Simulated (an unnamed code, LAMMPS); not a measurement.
**What do other settings change for liquid 68TiO2-32SiO2 (mol %) at 3000 K (93 atoms)?**

Density of this cell: 3.07 g/cm³. The cell holds 93 atoms: 21 Ti, 10 Si and 62 O. Cell: a = 10.723 Å, b = 10.723 Å, c = 10.723 Å, α = 90.0°, β = 90.0°, γ = 90.0°. 93 atoms (21 Ti, 10 Si, 62 O) placed at random at 3.07 g/cm³, melted at 4000 K for 10 ps at fixed volume with the Morse and Coulomb pair potential with partial charges (Pedone, Malavasi, Menziani, Cormack and Segre, J. Phys. Chem. B 110, 11780 (2006)). Snapshot at the end of a hold of 10 ps at 3000 K and fixed volume.

Geometry: as built.

Reference run: Kohn-Sham DFT, PBE, PAW (set soft_2), plane waves (unnamed code), cutoff 420 eV, Γ point, fixed occupations.

* r.m.s. force component: 2.974 eV/Å
* pressure: 6.466 GPa
* gap (highest filled to lowest empty level): 0.7179 eV
* SCF cycles: 16
* time: 28 s on 4 threads of Arm Neoverse V2, shared host

Q: Estimate how much each variant changes the results, and its time and memory.
- functional HSE06
- cutoff 600 eV
- functional PBEsol
- k-mesh 2×2×2

Each row is set against the plane-wave reference (Kohn-Sham DFT, PBE, PAW (set soft_2), plane waves; r.m.s. force component 2.97 eV/Å). Energies are set beside the reference only for runs with its functional, potentials and electron count. The program adds a Pulay correction for the finite basis to its stress, so pressure follows the cutoff otherwise than in a code without one. Times are for 4 threads of Arm Neoverse V2, shared host. The reference's time includes grids, which some other runs skip.

```
              run  Δ force, r.m.s. (meV/Å)  share of r.m.s. force (%)  Δ energy (meV/atom)  Δ pressure (GPa)  Δ gap (eV)  cycles     time  host memory (GiB)
        reference                        -                          -                    -                 -           -      16     28 s                1.7
 functional HSE06                      252                       8.46                    -             -5.76        1.31      37    8 min                4.4
    cutoff 600 eV                     2.62                      0.088                -4.22            -0.006      1.0e-4      16     42 s                2.7
functional PBEsol                     83.8                       2.82                    -             -4.12      0.0242      16     26 s                1.7
     k-mesh 2×2×2                     9.63                      0.324               -0.252           -0.0035     -0.0164      16  3.9 min                6.0
```

Among the changes of functional, dispersion, potentials or spin set against this reference, functional HSE06 moves the forces most, by 252 meV/Å r.m.s. (8.5 %). Among numerical settings the force difference runs from 2.6 meV/Å (cutoff 600 eV) to 9.6 meV/Å (k-mesh 2×2×2). The gap changes by +1.31 eV with HSE06. The main run has no spin polarisation, so moments on Ti can't form in it, and no Hubbard term.

[Logs are printed without paths, hosts, clocks, repeated set-up lines and the standing remarks that a program may print on its own settings, such as how far it seeks lower states.]

[Hosts, paths, dates, database ids (printed as entryN), source tags and the programs' standing remarks are cut or masked in the printed files.]
